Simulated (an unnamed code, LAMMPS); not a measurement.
## Gaps and forces of glassy 75SrO-25TiO2 (mol %) (63 atoms) up the ladder of functionals

Wanted: a ladder of functionals for glassy 75SrO-25TiO2 (mol %) (63 atoms) at one geometry.

Main program and level: unnamed code; Kohn-Sham DFT, PBE, PAW (set soft_2), plane waves.

## Step 1: The structure

The cell holds 63 atoms: 21 Sr, 7 Ti and 35 O. Its edges and angles: a = 9.991 Å, b = 9.991 Å, c = 9.991 Å, α = 90.0°, β = 90.0°, γ = 90.0°. 63 atoms (21 Sr, 7 Ti, 35 O) placed at random at 4.92 g/cm³, melted at 4000 K for 10 ps at fixed volume with the Morse and Coulomb pair potential with partial charges (Pedone, Malavasi, Menziani, Cormack and Segre, J. Phys. Chem. B 110, 11780 (2006)). Quenched from 4000 K to 300 K at 25 K/ps and fixed volume, held 10 ps at zero pressure.

Before any run, some limits are plain. The quench rate of 25 K/ps is orders of magnitude faster than experiment, which tends to freeze in extra defects. The starting topology of bonds comes from the classical model, and needn't be the one that DFT or experiment would give. Only the Γ point is sampled, in a cell whose shortest periodic width is 10 Å.

## Step 2: Making the structure

A classical potential supplies the starting structure, since it reaches far longer times than DFT.

This step: classical MD, Morse and Coulomb pair potential with partial charges (Pedone, Malavasi, Menziani, Cormack and Segre, J. Phys. Chem. B 110, 11780 (2006)) (LAMMPS 22 Jul 2025 - Update 4).

File in.lmp:

```
# melt-quench of Sr21Ti7O35
units metal
atom_style charge
boundary p p p
region box block 0 9.7401 0 9.7401 0 9.7401
create_box 3 box
mass 1 87.6200   # Sr
mass 2 47.8670   # Ti
mass 3 15.9990   # O
create_atoms 1 random 21 629582 NULL overlap 1.5 maxtry 2000
create_atoms 2 random 7 629589 NULL overlap 1.5 maxtry 2000
create_atoms 3 random 35 629596 NULL overlap 1.5 maxtry 2000
pair_style hybrid/overlay pedone 5.5 coul/long 8.0
pair_coeff * * coul/long
pair_coeff 1 3 pedone 0.019623 1.886000 3.328330 3   # Sr-O
pair_coeff 2 3 pedone 0.024235 2.254703 2.708943 1   # Ti-O
pair_coeff 3 3 pedone 0.042395 1.379316 3.618701 22   # O-O
set type 1 charge 1.2
set type 2 charge 2.4
set type 3 charge -1.2
kspace_style pppm 1.0e-4
neigh_modify delay 0 every 1 check yes
thermo_style custom step time temp pe press density
thermo_modify norm yes
timestep 0.002
thermo 100
min_style cg
minimize 1e-4 1e-4 200 2000
reset_timestep 0
velocity all create 4000 629583 mom yes dist gaussian
fix lim all nve/limit 0.05
fix lan all langevin 4000 4000 0.2 629584 zero yes
thermo 500
run 1000 post no
# [... 7 lines left out ...]
fix md all nvt temp 4000 300 0.2
run 74000 post no
unfix md
thermo 1666
fix md all npt temp 300 300 0.2 iso 0 0 2
run 5000 post no
unfix md
write_dump all custom glass.dump id type xs ys zs modify sort id
```

The run is started by

```sh
$ lmp -in in.lmp -log none -nocite
```

Numbers of over 12 decimals in the logs are rounded to 6 here.

The log of the run:

```text
LAMMPS (22 Jul 2025 - Update 4)
Created orthogonal box = (0 0 0) to (9.7401 9.7401 9.7401)
Created 21 atoms
Created 7 atoms
Created 35 atoms
PPPM initialization ...
  G vector (1/distance) = 0.37597014
  grid = 10 10 10
  estimated relative force accuracy = 5.9048133e-05
   Step          Time           Temp          PotEng         Press         Density
         0   0              0              0.46321677     1118157.7      4.9150135
        80   0.16           0             -9.4455544      76135.436      4.9150135
Minimization stats:
  Stopping criterion = energy tolerance
  Energy initial, next-to-last, final =
     0.463216767985642  -9.44464686211942   -9.4455544226194
  Force two-norm initial, final = 258.00664 1.3987202
  Iterations, force evaluations = 80 110
   Step          Time           Temp          PotEng         Press         Density
[... 7 lines left out ...]
      2499   4.998          3735.1289     -8.9134981      193494.7       4.9150135
      3332   6.664          3329.9379     -8.9790612      194614.5       4.9150135
      4165   8.33           3727.3113     -8.8125051      176928.32      4.9150135
      4998   9.996          4451.3588     -8.9467928      186604.09      4.9150135
      5831   11.662         3155.5367     -8.9475457      177493.13      4.9150135
[... 1 line left out ...]
   Step          Time           Temp          PotEng         Press         Density
[... 12 lines left out ...]
   Step          Time           Temp          PotEng         Press         Density
[... 1 line left out ...]
     81634   163.268        321.75026     -9.5027304      1929.768       4.5979455
     83300   166.6          327.79989     -9.5075183      13061.789      4.618333
     84966   169.932        355.63838     -9.5077351     -5284.5247      4.541123
     85000   170            333.87648     -9.5043411     -4587.5072      4.5536801
```

## Step 3: Plane-wave single point

The first run fixes the reference, at a cutoff of 420 eV.

File input.yaml:

```yaml
crystal:
  lattice:
    - [9.9912, 0.0, 0.0]
    - [0.0, 9.9912, 0.0]
    - [0.0, 0.0, 9.9912]
  atoms:
    - { symbol: Sr, position: [0.61089, 0.09024, 0.26683] }
    - { symbol: Sr, position: [0.86851, 0.80955, 0.70562] }
    - { symbol: Sr, position: [0.99085, 0.12279, 0.77768] }
    - { symbol: Sr, position: [0.98329, 0.23912, 0.47007] }
    - { symbol: Sr, position: [0.89212, 0.33455, 0.20204] }
    - { symbol: Sr, position: [0.55916, 0.76696, 0.54296] }
    - { symbol: Sr, position: [0.75329, 0.97242, 0.9863] }
    - { symbol: Sr, position: [0.90999, 0.42276, 0.90079] }
    - { symbol: Sr, position: [0.34276, 0.56519, 0.66225] }
    - { symbol: Sr, position: [0.78227, 0.65749, 0.28562] }
    - { symbol: Sr, position: [0.62641, 0.09763, 0.60951] }
    - { symbol: Sr, position: [0.21837, 0.48959, 0.02639] }
    - { symbol: Sr, position: [0.32894, 0.21895, 0.00583] }
    - { symbol: Sr, position: [0.06348, 0.03755, 0.12467] }
    - { symbol: Sr, position: [0.30369, 0.27027, 0.37496] }
    - { symbol: Sr, position: [0.32032, 0.25766, 0.718] }
    - { symbol: Sr, position: [0.12121, 0.63373, 0.33656] }
    - { symbol: Sr, position: [0.57096, 0.65026, 0.91513] }
    - { symbol: Sr, position: [0.63806, 0.33922, 0.8542] }
    - { symbol: Sr, position: [0.98211, 0.56661, 0.60761] }
    - { symbol: Sr, position: [0.35322, 0.81823, 0.21503] }
    - { symbol: Ti, position: [0.53287, 0.46377, 0.21979] }
    - { symbol: Ti, position: [0.96996, 0.73344, 0.0185] }
    - { symbol: Ti, position: [0.18992, 0.81204, 0.85269] }
    - { symbol: Ti, position: [0.68922, 0.42249, 0.53529] }
    - { symbol: Ti, position: [0.45232, 0.94673, 0.84621] }
    - { symbol: Ti, position: [0.90105, 0.93413, 0.39536] }
    - { symbol: Ti, position: [0.2519, 0.94347, 0.52095] }
    - { symbol: O, position: [0.87516, 0.46299, 0.42031] }
    - { symbol: O, position: [0.15703, 0.85235, 0.67273] }
    - { symbol: O, position: [0.69475, 0.58714, 0.64298] }
    - { symbol: O, position: [0.13544, 0.26894, 0.1774] }
    - { symbol: O, position: [0.98747, 0.8949, 0.90074] }
    - { symbol: O, position: [0.18514, 0.44832, 0.51962] }
    - { symbol: O, position: [0.51032, 0.12211, 0.87366] }
    - { symbol: O, position: [0.52928, 0.359, 0.61304] }
    - { symbol: O, position: [0.81529, 0.34138, 0.67551] }
    - { symbol: O, position: [0.4093, 0.97033, 0.65225] }
    - { symbol: O, position: [0.68874, 0.27306, 0.43547] }
    - { symbol: O, position: [0.15852, 0.7697, 0.04966] }
    - { symbol: O, position: [0.26822, 0.98715, 0.90809] }
    - { symbol: O, position: [0.9168, 0.75814, 0.46068] }
    - { symbol: O, position: [0.38587, 0.55741, 0.18721] }
    - { symbol: O, position: [0.36413, 0.76764, 0.82379] }
    - { symbol: O, position: [0.63522, 0.89717, 0.76824] }
    - { symbol: O, position: [0.42421, 0.44373, 0.87842] }
    - { symbol: O, position: [0.66296, 0.48261, 0.10286] }
    - { symbol: O, position: [0.47892, 0.29271, 0.20788] }
    - { symbol: O, position: [0.29759, 0.76893, 0.46719] }
    - { symbol: O, position: [0.87138, 0.01942, 0.57027] }
    - { symbol: O, position: [0.69383, 0.89247, 0.3747] }
    - { symbol: O, position: [0.36426, 0.01552, 0.37377] }
    - { symbol: O, position: [0.49962, 0.89422, 0.0252] }
    - { symbol: O, position: [0.81379, 0.68723, 0.93663] }
    - { symbol: O, position: [0.58794, 0.52714, 0.37981] }
    - { symbol: O, position: [0.09328, 0.94667, 0.37635] }
    - { symbol: O, position: [0.81836, 0.20134, 0.9693] }
    - { symbol: O, position: [0.18619, 0.1182, 0.57708] }
    - { symbol: O, position: [0.912, 0.83136, 0.15606] }
    - { symbol: O, position: [0.9872, 0.56614, 0.11525] }
    - { symbol: O, position: [0.87578, 0.08441, 0.28896] }
    - { symbol: O, position: [0.09398, 0.63244, 0.82822] }
    - { symbol: O, position: [0.1313, 0.30988, 0.86157] }
kpoints:
  mp_grid: { grid: [1, 1, 1] }
hamiltonian:
  xc: pbe
scf:
  occupations: { method: fermi_dirac, width: 0.05 }
output:
  forces: true
  stress: true
  populations: true
  dos:
    method: { smearing: { sigma: 0.08 } }
    de: 0.1
    projected: { site_lists: { O: [O], Sr: [Sr], Ti: [Ti] } }
  eigenvalues: true
  write_density: true
  write_potential: true
  volumetric_format: npy
```

The run is started by

```sh
$ dft run input.yaml --threads 4 --pin off --max-ram 8192MiB --backend cpu --events-out ev --progress --plain --runs-dir out
```

The log of the run:

```text
Engine: dft, aarch64-unknown-linux-gnu
Pseudopotentials: kind: paw
Pseudopotential: Sr, paw, valence charge 10, recommended cutoff 420 eV (normal), Sr.paw
Pseudopotential: Ti, paw, valence charge 12, recommended cutoff 420 eV (normal), Ti.paw
Pseudopotential: O, paw, valence charge 6, recommended cutoff 420 eV (normal), O.paw
[... 5 lines on functional and potentials left out ...]
Crystal: 63 atoms, lattice volume = 997.362 Å³
Basis set: ecut = 420 eV, 19549 PW (Γ), exchange–correlation on 144×144×144 points (8 copies of the dense FFT grid, shifted against one another)
Bands: 315, of which v1, the nominal top of the filled ones, is band 252 counted from 1 (251 counted from 0)
Symmetry: 1 space group operations
Space group: P1 (ITA 1), of the structure as read, at distance tolerance 1.0e-4 Å
k-points: 1
[... 7 lines on functional and potentials left out ...]
Initial density: superposition of atomic densities (neutral atoms: chi_scale 0, normalization atom), corrected by the library's trained network
Initial wavefunctions: pseudopotential atomic-orbital guess
Functional: x = pbe(κ = 0.804, μ = 0.219515), c = pbe(β = 0.066725)
SCF iter   1: F=—  HF=-111869.992087 eV  |F-HF|=—  |Δ(HF+E_count)|=         —  Δρ=2.58e-3  dr2=7.19e-2  ethr=1.77e-3  ⟨swp⟩=8.0  Hψ=1567  notcnv=0  defer=17
preconditioner: auto → Resta (q_TF=auto, 2.435 Å⁻¹)  ε∞=4.2  [insulator: Δε(μ)=2.814 eV  Ē_g=13.172 eV  σ=0.050 eV  W_gap=1.00  n_scr=250 (ndim 8)  ℏωp=23.7 eV  f_vac=0.029  D(μ)=0.00/eV (n_scr^D=0)  ε∞_Penn≈4.2]
SCF iter   2: F=—  HF=-111869.989946 eV  |F-HF|=—  |Δ(HF+E_count)|=   2.14e-3  Δρ=1.59e-3  dr2=1.90e-2  ethr=1.43e-5  ⟨swp⟩=2.0  Hψ=608  notcnv=0  defer=27
SCF iter   3: F=—  HF=-111869.990477 eV  |F-HF|=—  |Δ(HF+E_count)|=   5.31e-4  Δρ=6.97e-4  dr2=5.68e-3  ethr=3.76e-6  ⟨swp⟩=2.0  Hψ=455  notcnv=0  defer=27
SCF iter   4: F=—  HF=-111869.991717 eV  |F-HF|=—  |Δ(HF+E_count)|=   1.24e-3  Δρ=4.57e-4  dr2=2.34e-3  ethr=1.13e-6  ⟨swp⟩=2.0  Hψ=365  notcnv=0  defer=27
SCF iter   5: F=—  HF=-111869.991852 eV  |F-HF|=—  |Δ(HF+E_count)|=   1.34e-4  Δρ=1.44e-4  dr2=3.49e-4  ethr=4.64e-7  ⟨swp⟩=2.0  Hψ=365  notcnv=0  defer=27
SCF iter   6: F=—  HF=-111869.991746 eV  |F-HF|=—  |Δ(HF+E_count)|=   1.06e-4  Δρ=8.11e-5  dr2=7.85e-5  ethr=6.93e-8  ⟨swp⟩=2.0  Hψ=468  notcnv=0  defer=27
SCF iter   7: F=—  HF=-111869.994026 eV  |F-HF|=—  |Δ(HF+E_count)|=   2.28e-3  Δρ=4.53e-5  dr2=2.57e-5  ethr=1.56e-8  ⟨swp⟩=2.0  Hψ=535  notcnv=0  defer=44
SCF iter   8: F=—  HF=-111869.994032 eV  |F-HF|=—  |Δ(HF+E_count)|=   6.52e-6  Δρ=2.90e-5  dr2=9.39e-6  ethr=5.10e-9  ⟨swp⟩=2.0  Hψ=434  notcnv=0  defer=44
SCF iter   9: F=—  HF=-111869.994033 eV  |F-HF|=—  |Δ(HF+E_count)|=   3.04e-7  Δρ=8.43e-6  dr2=9.82e-7  ethr=1.86e-9  ⟨swp⟩=2.0  Hψ=376  notcnv=0  defer=44
SCF iter  10: F=—  HF=-111869.994034 eV  |F-HF|=—  |Δ(HF+E_count)|=   8.13e-7  Δρ=8.07e-6  dr2=7.25e-7  ethr=1.95e-10  ⟨swp⟩=2.0  Hψ=509  notcnv=0  defer=44
SCF iter  11: F=-111869.994034 eV  HF=-111869.994034 eV  |F-HF|=1.11e-8  |Δ(HF+E_count)|=   2.68e-8  Δρ=1.93e-6  dr2=4.86e-8  ethr=1.98e-11  ⟨swp⟩=17.0  Hψ=2854  notcnv=0
SCF 1 converged in 11 iterations: F = -111869.994034 eV  dr2 = 4.86e-8
  greatest PAW one-centre occupation: 0.999 electrons in one spin orbital (limit 2), on the Ti atom at site 25 (counted from 0), in its partial waves of l = 0
SCF converged after 11 iterations
Free energy (F): -111869.994034 eV
Harris-Foulkes:  -111869.994034 eV  (|F-HF|=1.11e-8)
Internal energy: -111869.994034 eV  (E = F + TS)
E sigma→0 (E₀):  -111869.994034 eV
Fermi energy:    9.454262 eV
--- Per-component energies (eV) ---
  E_band       = -2992.999094
  E_kinetic    = 13216.121344
  E_local      = -35386.410909  (includes V_loc(G=0)·N_el)
  E_nonlocal   = 5936.702637
  E_hartree    = 12056.814549
  E_xc         = -6949.846561
  E_vxc        = -7611.072404  (∫ρ·V_xc dr)
  E_paw        = -69427.638187  (= ΣΔE_a)
  E_vpaw       = -3262.053593  (= ΣTr[D̂ρ^β])
  E_aug_tail   = 0.085608  (compensation charges beyond the density's cutoff)
  E_ewald      = -31315.822515
  E_smearing   = -0.000000  (= −TS)
  E_closure    = 0.000000  (closes the sum)
  Σ components = -111869.994034   (vs F -111869.994034, Δ=0.00e0)
--- Forces (eV/Å), atoms counted from 1 ---
  atom   1  Sr     0.09232451     0.13481591     0.63912373
  atom   2  Sr    -0.57319980     0.46117347     0.16213314
  atom   3  Sr     0.91108026    -0.38164942    -0.30567118
  atom   4  Sr    -0.48584809    -0.58616743     0.92963827
  atom   5  Sr    -0.63751111     0.20122261    -0.14395879
  atom   6  Sr    -0.05459653     0.81243815    -0.42588179
  atom   7  Sr    -0.87870293    -0.74500728    -0.09490165
  atom   8  Sr     1.58329738     1.01104046    -0.24528616
  atom   9  Sr    -0.62629734     0.22708570    -0.11603699
  atom  10  Sr    -0.04738976    -0.00092321    -0.19764305
  atom  11  Sr     0.29936520     0.12529485    -0.12308866
  atom  12  Sr    -0.67121612     1.32759968    -0.81859676
  atom  13  Sr     0.36996900    -0.90364227     1.03543326
  atom  14  Sr     0.01244293    -0.90295172     0.64982847
[...]
atom  62  O     -0.18945160    -0.04166542     0.21349774
  atom  63  O     -0.17982289    -0.28385371     0.22957204
  max |Σ_I F_I| component: 4.88e-5 eV/Å
--- Stress (GPa, compression-positive) ---
       -1.071519       1.031895      -0.262387
        1.031895       0.360595      -0.999783
       -0.262387      -0.999783      -0.644820
  P = ⅓ Tr σ = -0.4519 GPa (-4.519 kbar)
--- Band table (eV) ---
  k-point 0: bands = ["-48.1958", "-48.1370", "-48.1181", "-48.0365", [... 299 levels ...], "13.5951", "13.6164", "13.6568", "13.6956", "13.7484", "13.7656", "13.8526", "13.8936", "13.9486", "14.0086", "14.0281", "14.1067"]
--- Löwdin populations: 63 sites ---
  site symbol       q [e]
     0     Sr      8.3131
     1     Sr      8.2992
     2     Sr      8.3169
[...]
62      O      7.3357
  spilling = 0.013997 (of n_electrons = 504.000000)
```

It took 12 s on 4 threads of Arm Neoverse V2, shared host; peak memory 1.2 GiB.

In the SCF lines HF is the Harris–Foulkes energy and dr2 the Hartree energy of the density residual, in eV; the loop may stop once dr2 is under the threshold and the program's other checks hold. Hψ counts applications of the Hamiltonian.

The run gave:

```yaml
free_energy: -111869.9940 eV
free_energy_per_atom: -1775.7142 eV/atom
scf_cycles: 11
pressure: -0.4519 GPa
r_m_s_force_component: 0.7609 eV/Å
longest_force: 2.644 eV/Å
fermi_energy: 9.454 eV
spacing_of_highest_filled_and_lowest_empty_level: 2.803 eV
spilling_of_the_projection: 0.014
```

The r.m.s. force component of 0.76 eV/Å and the pressure of -0.45 GPa set the scale for the differences below.

[end of part 1 of 3]

[Logs are printed without paths, hosts, clocks, repeated set-up lines and the standing remarks that a program may print on its own settings, such as how far it seeks lower states.]

[Hosts, paths, dates, database ids (printed as entryN), source tags and the programs' standing remarks are cut or masked in the printed files.]
